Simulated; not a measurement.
# Cost against accuracy in the optics of NiS2 (model structure)

Settings are changed, step by step, from a base run on NiS2 (model structure). The cell was made here by substitution or stacking, whether or not such a phase is known.

Calculated with an electronic-structure code; DFT, PBE+U, plane-wave PAW, default files, scalar-relativistic, independent-particle optical response without local fields.

### 1. The structure

The cell holds 3 atoms: 1 Ni and 2 S. Cell: a = 3.573 Å, b = 3.573 Å, c = 28.647 Å, α = 90.0°, β = 90.0°, γ = 60.0°. All O replaced by S in a single layer of NiO2. Vacuum lies along c. The height across the vacuum is the one that the program set for its solve, not the one typed.

### 2. Relaxation

The structure was built or cut out here, so it is relaxed before any spectrum is computed.

This step: DFT, PBE+U, plane-wave PAW, default files, scalar-relativistic, relaxation.

Contents of input.yaml:

```yaml
crystal:
  lattice:
    - [3.57323786, 0.0, 0.0]
    - [1.78661893, 3.09451476, 0.0]
    - [0.0, 0.0, 17.90212731]
  atoms:
    - { symbol: Ni, position: [0.33333333, 0.33333333, 0.5], spin: 1.0 }
    - { symbol: S, position: [0.0, 0.0, 0.5676938] }
    - { symbol: S, position: [0.66666667, 0.66666667, 0.4323062] }
  periodic: [true, true, false]
magnetization:
  spin_polarized: true
kpoints:
  mp_grid: { grid: [9, 9, 1] }
scf:
  occupations: { method: fermi_dirac, width: 0.05 }
hamiltonian:
  xc: pbe
  pseudopotentials: { kind: paw }
  hubbard: [{ species: Ni, l: d, u_eff: 6.2 }]
output:
  forces: true
  stress: true
relax:
  f_tol: 0.02
  max_steps: 50
  cell: {}
```

Command:

```console
dft run input.yaml --threads 4 --pin off --max-ram 8192MiB --backend cpu --events-out ev --progress --plain --runs-dir out
```

Numbers of over 12 decimals in the logs are rounded to 6 here.

Output:

```text
[...]
F+E_penalty+E_count = -7641.54404366 eV   max|allowed force component| = 5.699e-3 eV/Å   (the final SCF, on the basis selected at the relaxed cell)
  cell:  # Å, volume = 277.6695 Å³
    - [3.345459, 0.0, 0]
    - [1.672730, 2.897253, 0]
    - [0, 0, 28.647452]
  atoms:
    - { symbol: Ni, position: [0.333333, 0.333333, 0.312456] }
    - { symbol: S, position: [-7.038712579752631e-19, 0, 0.353572] }
    - { symbol: S, position: [0.666667, 0.666667, 0.271339] }
[key lines of the parts left out:]
SCF converged after 8 iterations
Magnetization: 0.0000 μB (15.0000 up, 15.0000 down)
Free energy (F): -7641.544044 eV
Fermi energy:    -5.549286 eV
P = ½ c Tr σ = -0.0144 N/m
```

The job ended after 42 s (4 threads of Intel Xeon Platinum 8488C (Sapphire Rapids), shared host; peak memory 0.84 GiB).

With the open boundary the program solves in a cell lengthened to 28.6 Å along the normal; volumes below are of that cell.

The steps of the relaxation:

| step | energy less that of the first step (eV) | largest force component (eV/Å) | volume (Å³) |
| --- | --- | --- | --- |
| 1 | 0.0000 | 0.6779 | 316.77 |
| 2 | -0.1090 | 0.3715 | 307.71 |
| 3 | -0.2221 | 0.3715 | 278.29 |
| 4 | -0.2330 | 0.1024 | 278.35 |
| 5 | -0.2341 | 0.0040 | 276.98 |
| 6 | -0.2341 | 0.0054 | 277.67 |
| 7* | -0.2330 | 0.0057 | 277.67 |
| 7* | -0.2330 | 0.0057 | 277.67 |

Relaxation steps marked * repeat the geometry before them on a plane-wave basis chosen anew for their cell, so energy and pressure can jump there.

Forces are held to the 12 operations that the run works with; a distortion that breaks them can't arise in this run.

| cell as run | before | after | change |
| --- | --- | --- | --- |
| a (Å) | 3.573 | 3.345 | -6.4 % |
| b (Å) | 3.573 | 3.345 | -6.4 % |

The atoms that moved most (Å, along periodic axes as changes of fractional coordinates times the final cell, across vacuum about the mean position):

| atom | dx | dy | dz | length |
| --- | --- | --- | --- | --- |
| S2 | 0.000 | 0.000 | -0.034 | 0.034 |
| S3 | 0.000 | 0.000 | 0.034 | 0.034 |

Final coordinates:

```xyz
3
Lattice="3.3455 0.0000 0.0000 1.6727 2.8973 0.0000 0.0000 0.0000 28.6475" Properties=species:S:1:pos:R:3
Ni    1.6727    0.9658    8.9511
S     0.0000    0.0000   10.1289
S     3.3455    1.9315    7.7732
```

The relaxation ends with a largest force component of 0.0057 eV/Å. No moment survives the cycle: this start ends non-magnetic.

### 3. Spectrum

The spectrum is a sum over vertical transitions between filled and empty bands at the fixed density, so many empty bands are needed.

This step: DFT, PBE+U, plane-wave PAW, default files, scalar-relativistic, independent-particle optical response without local fields.

input.yaml, the sections that differ from step 2:

```yaml
crystal:
  lattice:
    - [3.3454592692, 0.0, 0.0]
    - [1.6727296346, 2.8972527144, 0.0]
    - [0.0, 0.0, 17.36]
  atoms:
    - { symbol: Ni, position: [0.3333333333, 0.3333333333, 0.5] }
    - { symbol: S, position: [0.0, 0.0, 0.567850347] }
    - { symbol: S, position: [0.6666666667, 0.6666666667, 0.432149653] }
scf:
  occupations: { method: gaussian, width: 0.02 }
output:
  optics:
    e_range: [0, 15]
    de: 0.05
    sigma: 0.1
    nscf_kmesh: { grid: [18, 18, 1] }
    bands: { spectra_wanted_up_to: 15 }
# kpoints, hamiltonian: as in step 2
# magnetization: removed
# relax: removed
```

Output:

```text
[...]
Crystal: 3 atoms, lattice volume = 168.264 Å³
Basis set: ecut = 420 eV, 3347 PW (Γ)
Bands: 19, of which v1, the nominal top of the filled ones, is band 15 counted from 1 (14 counted from 0)
[...]
k-points: 12 of 81
[...]
SCF 1 converged in 15 iterations: F = -7641.543923 eV  dr2 = 8.79e-12
[...]
SCF converged after 15 iterations
Free energy (F): -7641.543923 eV
[...]
Fermi energy:    -1.279622 eV
[...]
(head of the table of spectra)
# eps_inf(xx yy zz) = 10.882171 10.882171 3.767315
# eps_inf_bands = all
# eps_inf_summed_bands(xx yy zz) = 10.857152 10.857152 3.741001
# eps_inf_completed(xx yy zz) = 10.882171 10.882171 3.767315
# k_sum = mesh_cells
# eps2_relative_error = 0.0012
# eps_inf_relative_error = 0.0037
# f_sum_n_eff(xx yy zz) = 14.379184 14.379184 14.190688 of n_electrons = 30.000000
# f_sum_n_eff_momentum_only(xx yy zz) = 15.651561 15.651561 15.515621
# n_bands = 50
# n_bands_set_by = photon_energy
# valid_up_to_ev = 21.321322
# evaluated_top_ev = 126.950000
# all_electron_strengths = true
# band_completion = completed
# lanczos_steps = 9
# wanted_up_to_ev = 15.000000
# change_inside_cells = 0.0005 (estimated)
```

The job ended after 15 s (4 threads; peak memory 1 GiB; 55 s of CPU time).

Read-outs, printed or worked out from the files:

```
static polarisability along x                         : 13.65 Å
onset (0.5 % absorbance, or the direct gap if higher) : 0.8667 eV
strongest absorbance peak                             : 1.331 eV
peak absorbance                                       : 17.70 %
least direct gap on the mesh                          : 0.8667 eV
bands summed                                          : 50
spectra valid up to                                   : 21.32 eV
program's estimate of the k-sum error in Im epsilon   : 0.12 %
electrons in the f-sum                                : 14.38
```

The absorbance of the free sheet, E ∥ x or y has structure finer than the step of the table below, so its rows give means over 0.5 eV, whole bins alone (the curve runs from 0 to 15 eV). Peaks (eV: height): 1.35: 17.7, 2.75: 10.8, 5.20: 5.91, 7.65: 12.7, 8.35: 11.8, 12.00: 14.0.

Table of absorbance of the free sheet, E ∥ x or y by photon energy; means over each step:

| photon energy (eV) | absorbance of the free sheet, E ∥ x or y (%) |
| --- | --- |
| 0.5 | 0.0761 |
| 1.0 | 9.18 |
| 1.5 | 14.9 |
| 2.0 | 10.5 |
| 2.5 | 9.04 |
| 3.0 | 9.41 |
| 3.5 | 7.29 |
| 4.0 | 3.00 |
| 4.5 | 3.45 |
| 5.0 | 4.99 |
| 5.5 | 5.10 |
| 6.0 | 4.08 |
| 6.5 | 2.28 |
| 7.0 | 2.53 |
| 7.5 | 9.11 |
| 8.0 | 9.15 |
| 8.5 | 10.9 |
| 9.0 | 9.96 |
| 9.5 | 9.67 |
| 10.0 | 9.57 |
| 10.5 | 8.20 |
| 11.0 | 9.43 |
| 11.5 | 12.6 |
| 12.0 | 12.7 |
| 12.5 | 10.1 |
| 13.0 | 9.65 |
| 13.5 | 8.21 |
| 14.0 | 7.62 |
| 14.5 | 6.14 |

### 4. Uniaxial strain, x +4.0 %

Deforming the cell changes overlaps and with them gaps and oscillator strengths.

input.yaml, the sections that differ from step 3:

```yaml
crystal:
  lattice:
    - [3.4792776399, 0.0, 0.0]
    - [1.73963882, 2.8972527144, 0.0]
    - [0.0, 0.0, 17.36]
  atoms:
    - { symbol: Ni, position: [0.3333333333, 0.3333333333, 0.5] }
    - { symbol: S, position: [0.0, 0.0, 0.567850347] }
    - { symbol: S, position: [0.6666666667, 0.6666666667, 0.432149653] }
output:
  optics:
    e_range: [0, 15]
    de: 0.05
    sigma: 0.1
    nscf_kmesh: { grid: [16, 16, 1] }
    bands: { spectra_wanted_up_to: 15 }
# kpoints, scf, hamiltonian: as in step 3
```

Output:

```text
[...]
Crystal: 3 atoms, lattice volume = 174.995 Å³
Basis set: ecut = 420 eV, 3423 PW (Γ)
Bands: 19, of which v1, the nominal top of the filled ones, is band 15 counted from 1 (14 counted from 0)
[...]
k-points: 25 of 81
[...]
SCF 1 converged in 14 iterations: F = -7641.493937 eV  dr2 = 1.69e-12
[...]
SCF converged after 14 iterations
Free energy (F): -7641.493937 eV
[...]
Fermi energy:    -1.515881 eV
[...]
(head of the table of spectra)
# eps_inf(xx yy zz) = 12.739885 11.098635 3.758217
# eps_inf_bands = all
# eps_inf_summed_bands(xx yy zz) = 12.715465 11.074416 3.732679
# eps_inf_completed(xx yy zz) = 12.739885 11.098635 3.758217
# k_sum = mesh_cells
# eps2_relative_error = 0.0016
# eps_inf_relative_error = 0.0037
# f_sum_n_eff(xx yy zz) = 14.319421 14.357840 14.146953 of n_electrons = 30.000000
# f_sum_n_eff_momentum_only(xx yy zz) = 15.658857 15.655802 15.506608
# n_bands = 51
# n_bands_set_by = photon_energy
# valid_up_to_ev = 20.843991
# evaluated_top_ev = 126.450000
# all_electron_strengths = true
# band_completion = completed
# lanczos_steps = 9
# wanted_up_to_ev = 15.000000
# change_inside_cells = 0.0006 (estimated)
```

The job ended after 23 s (4 threads; peak memory 1.3 GiB; 86 s of CPU time).

Numbers from this step:

```
static polarisability along x                         : 16.22 Å
onset (0.5 % absorbance, or the direct gap if higher) : 0.7519 eV
strongest absorbance peak                             : 1.434 eV
peak absorbance                                       : 14.22 %
least direct gap on the mesh                          : 0.7519 eV
bands summed                                          : 51
spectra valid up to                                   : 20.84 eV
program's estimate of the k-sum error in Im epsilon   : 0.16 %
electrons in the f-sum                                : 14.32
```

The atoms keep their fractional positions in the strained cell; they aren't relaxed.

The static polarisability goes from 13.7 to 16.2 Å, the least direct gap goes from 0.867 to 0.752 eV, the onset goes from 0.867 to 0.752 eV and the strongest peak goes from 1.33 to 1.43 eV, at 1.6 times the base run's time.

### 5. Sum at the mesh points, 16×16×1

How good is the plain sum over mesh points?

input.yaml, as its differences from that of step 4:

```diff
@@ -2,4 +2,4 @@
   lattice:
-    - [3.4792776399, 0.0, 0.0]
-    - [1.73963882, 2.8972527144, 0.0]
+    - [3.3454592692, 0.0, 0.0]
+    - [1.6727296346, 2.8972527144, 0.0]
     - [0.0, 0.0, 17.36]
@@ -23,2 +23,3 @@
     nscf_kmesh: { grid: [16, 16, 1] }
+    kdotp_interpolation: "off"
     bands: { spectra_wanted_up_to: 15 }
```

Output:

```text
[...]
Crystal: 3 atoms, lattice volume = 168.264 Å³
Basis set: ecut = 420 eV, 3347 PW (Γ)
Bands: 19, of which v1, the nominal top of the filled ones, is band 15 counted from 1 (14 counted from 0)
[...]
k-points: 12 of 81
[...]
SCF 1 converged in 15 iterations: F = -7641.543923 eV  dr2 = 8.79e-12
[...]
SCF converged after 15 iterations
Free energy (F): -7641.543923 eV
[...]
Fermi energy:    -1.279622 eV
[...]
(head of the table of spectra)
# eps_inf(xx yy zz) = 10.905111 10.905111 3.767159
# eps_inf_bands = all
# eps_inf_summed_bands(xx yy zz) = 10.880121 10.880121 3.740884
# eps_inf_completed(xx yy zz) = 10.905111 10.905111 3.767159
# k_sum = mesh_points (output.optics.kdotp_interpolation: off)
# eps_inf_relative_error = 0.0094
# f_sum_n_eff(xx yy zz) = 14.382365 14.382365 14.191130 of n_electrons = 30.000000
# f_sum_n_eff_momentum_only(xx yy zz) = 15.655297 15.655297 15.515394
# n_bands = 50
# n_bands_set_by = photon_energy
# valid_up_to_ev = 21.499158
# evaluated_top_ev = 126.550000
# all_electron_strengths = true
# band_completion = completed
# lanczos_steps = 8
# wanted_up_to_ev = 15.000000
```

Run time: 6.2 s. Hardware: 4 threads; peak memory 0.65 GiB; 21 s of CPU time.

This step gave:

| Item | Value |
| --- | --- |
| static polarisability along x | 13.68 Å |
| least direct gap on the mesh | 0.9069 eV |
| bands summed | 50 |
| spectra valid up to | 21.50 eV |
| electrons in the f-sum | 14.38 |

The sum runs over mesh points 0.14 Å⁻¹ apart with no interpolation, so peaks are partly noise of the mesh and static values carry its error.

The absorbance of the free sheet has structure finer than the step of the table below, so its rows give means over 0.25 eV, whole bins alone (the curve runs from 0 to 15 eV). Peaks (eV: height): base run 1.350: 17.7, 2.750: 10.8, 5.200: 5.91, 7.650: 12.7, 8.350: 11.8, 12.000: 14.0; sum at the mesh points, 16×16×1 1.300: 17.9, 1.600: 19.4, 2.150: 14.5, 7.850: 13.8, 8.400: 13.8, 11.600: 14.0, 12.000: 14.6.

The runs together. Table of absorbance of the free sheet by photon energy; means over each step:

| photon energy (eV) | base run (%) | sum at the mesh points, 16×16×1 (%) |
| --- | --- | --- |
| 0.25 | 0 | 0 |
| 0.50 | 0.00213 | 3.0e-4 |
| 0.75 | 2.02 | 1.65 |
| 1.00 | 9.41 | 10.2 |
| 1.25 | 15.7 | 15.1 |
| 1.50 | 15.0 | 15.7 |
| 1.75 | 12.4 | 11.3 |
| 2.00 | 10.3 | 10.2 |
| 2.25 | 8.59 | 9.02 |
| 2.50 | 8.70 | 8.04 |
| 2.75 | 10.4 | 10.8 |
| 3.00 | 9.95 | 9.63 |
| 3.25 | 7.12 | 7.57 |
| 3.50 | 7.84 | 7.70 |
| 3.75 | 4.87 | 4.75 |
| 4.00 | 2.42 | 2.38 |
| 4.25 | 3.91 | 4.07 |
| 4.50 | 2.92 | 2.87 |
| 4.75 | 4.61 | 4.53 |
| 5.00 | 4.60 | 4.64 |
| 5.25 | 5.64 | 5.68 |
| 5.50 | 5.34 | 5.29 |
| 5.75 | 4.52 | 4.55 |
| 6.00 | 4.44 | 4.50 |
| 6.25 | 2.46 | 2.38 |
| 6.50 | 2.48 | 2.48 |
| 6.75 | 1.73 | 1.83 |
| 7.00 | 2.25 | 2.07 |
| 7.25 | 4.84 | 5.34 |
| 7.50 | 9.20 | 8.03 |
| 7.75 | 11.3 | 12.7 |
| 8.00 | 8.27 | 7.50 |
| 8.25 | 10.7 | 10.2 |
| 8.50 | 10.8 | 11.4 |
| 8.75 | 10.3 | 9.70 |
| 9.00 | 9.96 | 9.50 |
| 9.25 | 9.64 | 11.5 |
| 9.50 | 9.81 | 7.95 |
| 9.75 | 9.43 | 10.5 |
| 10.00 | 9.71 | 9.36 |
| 10.25 | 9.22 | 8.77 |
| 10.50 | 8.05 | 8.58 |
| 10.75 | 7.80 | 7.24 |
| 11.00 | 9.49 | 9.74 |
| 11.25 | 11.5 | 11.9 |
| 11.50 | 13.2 | 12.8 |
| 11.75 | 12.0 | 12.1 |
| 12.00 | 13.4 | 13.3 |
| 12.25 | 11.3 | 11.8 |
| 12.50 | 9.69 | 8.72 |
| 12.75 | 10.6 | 11.1 |
| 13.00 | 9.58 | 10.1 |
| 13.25 | 8.59 | 7.98 |
| 13.50 | 8.11 | 8.21 |
| 13.75 | 7.92 | 8.13 |
| 14.00 | 7.83 | 7.88 |
| 14.25 | 6.59 | 5.88 |
| 14.50 | 6.17 | 6.35 |
| 14.75 | 6.03 | 6.50 |

The static polarisability stays at 13.7 Å and the least direct gap goes from 0.867 to 0.907 eV, in 42 % of the base run's time.

### 6. Cost and result

Times are for 4 threads of Intel Xeon Platinum 8488C (Sapphire Rapids), shared host. The runs compared:

| no. | run | static polarisability along x (Å) | least direct gap on the mesh (eV) | time | memory (GiB) |
| --- | --- | --- | --- | --- | --- |
| 1 | spectrum | 13.65 | 0.8667 | 15 s | 1.0 |
| 2 | uniaxial strain, x +4.0 % | 16.22 | 0.7519 | 23 s | 1.3 |
| 3 | sum at the mesh points, 16×16×1 (k not converged) | 13.68 | 0.9069 | 6.2 s | 0.65 |

### 7. Summary of results

- static polarisability along x: 13.7 Å
- onset (0.5 % absorbance, or the direct gap if higher): 0.867 eV
- strongest absorbance peak: 1.33 eV
- peak absorbance: 17.7 %

The static polarisability moves most in “uniaxial strain, x +4.0 %” (+19 %). It changes by under 1 % in “sum at the mesh points, 16×16×1”. Lines 0.1 eV wide carry a tail of absorption under the direct gap, past the threshold already at 0.72 eV. Across the runs of step 6 the static polarisability along x runs from 13.7 Å (spectrum) to 16.2 Å (uniaxial strain, x +4.0 %), while the wall time spans a factor of 3.7. Excitons and phonon-assisted transitions are missing, and so are local fields. In the base run ε includes the program's bounded estimate of what the bands above those summed add. The run has no spin polarisation. A start with parallel moments lost them; other magnetic orders weren't tried. In the base run the cell is 17.4 Å high, and the in-plane polarisability is (ε − 1) times that height over 4π; a run in another cell uses its own height.

[Logs are printed without paths, hosts, clocks, repeated set-up lines and the standing remarks that a program may print on its own settings, such as how far it seeks lower states.]

[Hosts, paths, dates, database ids (printed as entryN), source tags and the programs' standing remarks are cut or masked in the printed files.]
